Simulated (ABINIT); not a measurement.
## Pt (Fm-3m): electron-phonon coupling

Wanted: the coupling constant λ of Pt (Fm-3m) at ambient pressure.

Calculated with ABINIT 10.8.3; DFT PBE, scalar-relativistic, plane waves, PseudoDojo norm-conserving pseudopotentials.

## 1. The starting structure

Symmetry: Fm-3m, No. 225, cubic system. Conventional cell: a = 3.922 Å, b = 3.922 Å, c = 3.922 Å, α = 90.00°, β = 90.00°, γ = 90.00°. Pt has 12 Pt at 2.77 Å nearest.

## 2. A first look

A first run with smearing and empty bands tells whether the crystal has a gap, which decides between fixed occupations and smearing later on.

The input, probe.abi:

```
# ground state
tolvrs 1.0d-08
prtden 1
prtwf 1

# basis, mesh and filling
ecut 38.0
ngkpt 8 8 8
nshiftk 1
shiftk 0.0 0.0 0.0
istwfk *1
occopt 7
tsmear 0.005
nband 15
nstep 100
diemac 9.0
prtebands 0
prtgsr 0

# cell and atoms
acell 5.240458805 5.240458805 5.240458805
rprim 
    0.0 0.7071067812 0.7071067812
    0.7071067812 0.0 0.7071067812
    0.7071067812 0.7071067812 0.0
ntypat 1
znucl 78
natom 1
typat 1
xred 
    0.0 0.0 0.0
pp_dirpath "./pseudo"
pseudos "Pt.upf"
```

Launch:

```bash
OMP_NUM_THREADS=1 mpirun -n 16 abinit probe.abi > probe.log
```

Numbers of over 12 decimals in the logs are rounded to 6 here.

probe.abo, the main output file:

```text
[banners, grids, parts of the stress and lines that vanish by symmetry left out]
- input  file    -> probe.abi
- output file    -> probe.abo
- root for input  files -> probei
[...]
Symmetries : space group Fm -3 m (#225); Bravais cF (face-center cubic)
[...]
mpw =        1158          nfft =       27000          nkpt =          29
[...]
== DATASET  1 ==================================================================
[...]
-    --> not optimal distribution: autoparal keyword recommended in input file <--
[...]
cutoff_energies: {ecut:  38.0, pawecutdg:  -1.0, }
[...]
ETOT  1  -130.54230124098    -1.305E+02 1.963E-01 7.062E+01
 ETOT  2  -130.57818887782    -3.589E-02 7.627E-02 5.092E+01
 ETOT  3  -130.59162019427    -1.343E-02 3.512E-03 5.703E-03
 ETOT  4  -130.59162213544    -1.941E-06 1.437E-03 3.273E-04
 ETOT  5  -130.59162219996    -6.451E-08 2.283E-04 1.196E-06
 ETOT  6  -130.59162220008    -1.240E-10 1.690E-04 3.180E-09
 At SCF step    6       vres2   =  3.18E-09 < tolvrs=  1.00E-08 =>converged.
[...]
sigma(1 1)= -2.74836484E-04  sigma(3 2)=  0.00000000E+00
  sigma(2 2)= -2.74836484E-04  sigma(3 1)=  0.00000000E+00
  sigma(3 3)= -2.74836484E-04  sigma(2 1)=  0.00000000E+00
[...]
convergence: {deltae: -1.240E-10, res2:  3.180E-09, residm:  1.690E-04, diffor: null, }
etotal    :  -1.30591622E+02
[...]
sigma(1 1)= -2.74836484E-04  sigma(3 2)=  0.00000000E+00
  sigma(2 2)= -2.74836484E-04  sigma(3 1)=  0.00000000E+00
  sigma(3 3)= -2.74836484E-04  sigma(2 1)=  0.00000000E+00
[...]
- sigma(1 1)= -8.08596853E+00  sigma(3 2)=  0.00000000E+00
- sigma(2 2)= -8.08596853E+00  sigma(3 1)=  0.00000000E+00
- sigma(3 3)= -8.08596853E+00  sigma(2 1)=  0.00000000E+00
[...]
fcart     -0.0000000000E+00 -0.0000000000E+00 -0.0000000000E+00
           strten     -2.7483648426E-04 -2.7483648426E-04 -2.7483648426E-04
================================================================================

[key lines of the parts left out:]
pressure_GPa:   8.0860E+00
```

It took 3.2 s on 16 MPI ranks of Arm Neoverse V1, shared host.

Read from the output:

```yaml
volume_per_atom: 15.08 Å³
pressure: 8.086 GPa
gap_on_the_k_mesh: 0 eV
```

No gap opens on this mesh, so smearing is kept; the printed pressure holds the stress of the finite basis too.

## 3. Relaxation

The harmonic expansion needs vanishing forces, and a free crystal bears no stress, so cell and atoms are brought to rest. Stress is more sensitive to the basis than forces are: the last 3 Ha under the cutoff are smoothed with ecutsm, and the cutoff is raised above that of the later runs.

The input, relax.abi:

```
# relaxation
ionmov 2
optcell 2
dilatmx 1.08
ntime 40
tolmxf 1.0d-05
tolvrs 1.0d-14
prtwf 0
prtden 0
chksymtnons 0

# basis, mesh and filling
ecut 47.0
ecutsm 3.0
ngkpt 12 12 12
nshiftk 1
shiftk 0.0 0.0 0.0
istwfk *1
occopt 7
tsmear 0.01
nband 15
nstep 100
diemac 1000000.0
prtebands 0
prtgsr 0

# cell and atoms
acell 5.240458805 5.240458805 5.240458805
rprim 
    0.0 0.7071067812 0.7071067812
    0.7071067812 0.0 0.7071067812
    0.7071067812 0.7071067812 0.0
ntypat 1
znucl 78
natom 1
typat 1
xred 
    0.0 0.0 0.0
pp_dirpath "./pseudo"
pseudos "Pt.upf"
```

Launch:

```bash
OMP_NUM_THREADS=1 mpirun -n 16 abinit relax.abi > relax.log
```

relax.abo, the main output file:

```text
[banners, grids, parts of the stress and lines that vanish by symmetry left out]
- input  file    -> relax.abi
- output file    -> relax.abo
- root for input  files -> relaxi
[...]
Symmetries : space group Fm -3 m (#225); Bravais cF (face-center cubic)
[...]
mpw =        1996          nfft =       46656          nkpt =          72
[...]
== DATASET  1 ==================================================================
[...]
cutoff_energies: {ecut:  47.0, pawecutdg:  -1.0, }
[...]
ETOT  1  -130.54121187592    -1.305E+02 1.517E-01 1.100E+02
 ETOT  2  -130.58348593189    -4.227E-02 7.328E-03 6.430E+01
 ETOT  3  -130.59323314696    -9.747E-03 3.054E-02 1.008E-02
 ETOT  4  -130.59323879009    -5.643E-06 4.919E-03 9.847E-04
 ETOT  5  -130.59323889876    -1.087E-07 2.780E-03 2.638E-06
[...]
At SCF step    9       vres2   =  2.76E-15 < tolvrs=  1.00E-14 =>converged.
[...]
sigma(1 1)= -3.37103134E-04  sigma(3 2)=  0.00000000E+00
  sigma(2 2)= -3.37103134E-04  sigma(3 1)=  0.00000000E+00
  sigma(3 3)= -3.37103134E-04  sigma(2 1)=  0.00000000E+00
[...]
convergence: {deltae:  3.126E-13, res2:  2.762E-15, residm:  4.089E-04, diffor: null, }
etotal    :  -1.30593239E+02
[...]
ETOT  1  -130.57980931924    -1.306E+02 2.244E-04 9.770E+01
[...]
At SCF step    9       vres2   =  1.71E-16 < tolvrs=  1.00E-14 =>converged.
[...]
sigma(1 1)= -5.25853970E-05  sigma(3 2)=  0.00000000E+00
  sigma(2 2)= -5.25853970E-05  sigma(3 1)=  0.00000000E+00
  sigma(3 3)= -5.25853970E-05  sigma(2 1)=  0.00000000E+00
[...]
convergence: {deltae: -7.958E-13, res2:  1.714E-16, residm:  1.054E-05, diffor: null, }
etotal    :  -1.30593833E+02
[...]
ETOT  1  -130.59332111880    -1.306E+02 2.619E-05 3.618E+00
[...]
At SCF step    8       vres2   =  1.01E-15 < tolvrs=  1.00E-14 =>converged.
[...]
sigma(1 1)= -3.41609685E-06  sigma(3 2)=  0.00000000E+00
  sigma(2 2)= -3.41609685E-06  sigma(3 1)=  0.00000000E+00
  sigma(3 3)= -3.41609685E-06  sigma(2 1)=  0.00000000E+00
[...]
convergence: {deltae: -2.871E-12, res2:  1.006E-15, residm:  5.543E-06, diffor: null, }
etotal    :  -1.30593849E+02
[...]
ETOT  1  -130.59384689650    -1.306E+02 4.733E-06 1.760E-02
[...]
ETOT  6  -130.59384946636     2.387E-12 2.452E-06 3.804E-12
 ETOT  7  -130.59384946636    -1.705E-13 9.876E-07 7.153E-15
 At SCF step    7       vres2   =  7.15E-15 < tolvrs=  1.00E-14 =>converged.
[...]
sigma(1 1)= -3.97912673E-08  sigma(3 2)=  0.00000000E+00
  sigma(2 2)= -3.97912672E-08  sigma(3 1)=  0.00000000E+00
  sigma(3 3)= -3.97912672E-08  sigma(2 1)=  0.00000000E+00
[...]
convergence: {deltae: -1.705E-13, res2:  7.153E-15, residm:  9.876E-07, diffor: null, }
etotal    :  -1.30593849E+02
[...]
At Broyd/MD step   4, gradients are converged :
[...]
sigma(1 1)= -3.97912673E-08  sigma(3 2)=  0.00000000E+00
  sigma(2 2)= -3.97912672E-08  sigma(3 1)=  0.00000000E+00
  sigma(3 3)= -3.97912672E-08  sigma(2 1)=  0.00000000E+00
[...]
- sigma(1 1)= -1.17069950E-03  sigma(3 2)=  0.00000000E+00
- sigma(2 2)= -1.17069950E-03  sigma(3 1)=  0.00000000E+00
- sigma(3 3)= -1.17069950E-03  sigma(2 1)=  0.00000000E+00
[...]
fcart     -0.0000000000E+00 -0.0000000000E+00 -0.0000000000E+00
           strten     -3.9791267281E-08 -3.9791267212E-08 -3.9791267212E-08
================================================================================

[key lines of the parts left out:]
pressure_GPa:   1.1707E-03
Total energy (etotal) [Ha]= -1.30593849466357E+02
```

Wall time 20 s (16 MPI ranks); 5.4 min of CPU time.

Step by step:

```csv
step,energy less that of the first step (eV),largest force (eV/Å),volume (Å³)
1,0.0000,0.0000,15.08
2,-0.0162,0.0000,15.54
3,-0.0166,0.0000,15.63
4,-0.0166,0.0000,15.64
```

```
conventional cell, symmetrised  before  after  change
                         a (Å)   3.922  3.970  +1.2 %
                         b (Å)   3.922  3.970  +1.2 %
                         c (Å)   3.922  3.970  +1.2 %
              volume (Å³/atom)   15.08  15.64  +3.7 %
```

The relaxed structure:

```xyz
1
Lattice="0.0000 1.9848 1.9848 1.9848 0.0000 1.9848 1.9848 1.9848 0.0000" Properties=species:S:1:pos:R:3 pbc="T T T"
Pt    0.0000    0.0000    0.0000
```

Numbers from this step:

| Property | Result |
| --- | --- |
| volume per atom | 15.64 Å³ |
| pressure | 0.001171 GPa |

The volume changes by +3.7 % in this run and stands +3.7 % from the first cell.

## 4. Ground state

The response is built on these wavefunctions, so the potential is converged far more tightly than an energy would need. Smearing stays on, as the first look found no gap above 0.3 eV.

The input, gs.abi:

```
# ground state
tolvrs 1.0d-16
prtden 1
prtwf 1

# basis, mesh and filling
ecut 38.0
ngkpt 12 12 12
nshiftk 1
shiftk 0.0 0.0 0.0
istwfk *1
occopt 7
tsmear 0.01
nband 15
nstep 100
diemac 1000000.0
prtebands 0
prtgsr 0

# cell and atoms
acell 5.304318594 5.304318594 5.304318594
rprim 
    0.0 0.7071067812 0.7071067812
    0.7071067812 0.0 0.7071067812
    0.7071067812 0.7071067812 0.0
ntypat 1
znucl 78
natom 1
typat 1
xred 
    0.0 0.0 0.0
pp_dirpath "./pseudo"
pseudos "Pt.upf"
```

Launch:

```bash
OMP_NUM_THREADS=1 mpirun -n 16 abinit gs.abi > gs.log
```

gs.abo, the main output file:

```text
[banners, grids, parts of the stress and lines that vanish by symmetry left out]
- input  file    -> gs.abi
- output file    -> gs.abo
- root for input  files -> gsi
[...]
Symmetries : space group Fm -3 m (#225); Bravais cF (face-center cubic)
[...]
mpw =        1243          nfft =       27000          nkpt =          72
[...]
== DATASET  1 ==================================================================
[...]
cutoff_energies: {ecut:  38.0, pawecutdg:  -1.0, }
[...]
ETOT  1  -130.54541445777    -1.305E+02 2.289E-01 6.747E+01
 ETOT  2  -130.58201829363    -3.660E-02 1.751E-02 4.327E+01
 ETOT  3  -130.59368253174    -1.166E-02 6.831E-03 6.340E-03
 ETOT  4  -130.59368513063    -2.599E-06 2.499E-03 5.418E-04
 ETOT  5  -130.59368523328    -1.027E-07 1.380E-03 2.680E-06
[...]
ETOT  9  -130.59368523351     3.155E-12 1.032E-04 3.651E-16
 ETOT 10  -130.59368523351    -3.354E-12 7.554E-05 5.480E-19
 At SCF step   10       vres2   =  5.48E-19 < tolvrs=  1.00E-16 =>converged.
[...]
sigma(1 1)=  2.65425798E-05  sigma(3 2)=  0.00000000E+00
  sigma(2 2)=  2.65425798E-05  sigma(3 1)=  0.00000000E+00
  sigma(3 3)=  2.65425798E-05  sigma(2 1)=  0.00000000E+00
[...]
convergence: {deltae: -3.354E-12, res2:  5.480E-19, residm:  7.554E-05, diffor: null, }
etotal    :  -1.30593685E+02
[...]
sigma(1 1)=  2.65425798E-05  sigma(3 2)=  0.00000000E+00
  sigma(2 2)=  2.65425798E-05  sigma(3 1)=  0.00000000E+00
  sigma(3 3)=  2.65425798E-05  sigma(2 1)=  0.00000000E+00
[...]
- sigma(1 1)=  7.80909658E-01  sigma(3 2)=  0.00000000E+00
- sigma(2 2)=  7.80909658E-01  sigma(3 1)=  0.00000000E+00
- sigma(3 3)=  7.80909658E-01  sigma(2 1)=  0.00000000E+00
[...]
fcart     -0.0000000000E+00 -0.0000000000E+00 -0.0000000000E+00
           strten      2.6542579782E-05  2.6542579782E-05  2.6542579782E-05
================================================================================

[key lines of the parts left out:]
pressure_GPa:  -7.8091E-01
```

Elapsed: 5.3 s, on 16 MPI ranks; 83 s of CPU time.

Read from the output:

- pressure: -0.7809 GPa

The cell stands at -0.78 GPa: the relaxation ran with a smoothed and higher cutoff, and the difference is a stress of the finite basis.

(Part 1 of 5 ends here.)

[Host names and launcher messages were left out of these logs when they were recorded.]

[Logs are printed without paths, hosts, clocks, repeated set-up lines and the standing remarks that a program may print on its own settings, such as how far it seeks lower states.]

[Hosts, paths, dates, database ids (printed as entryN), source tags and the programs' standing remarks are cut or masked in the printed files.]
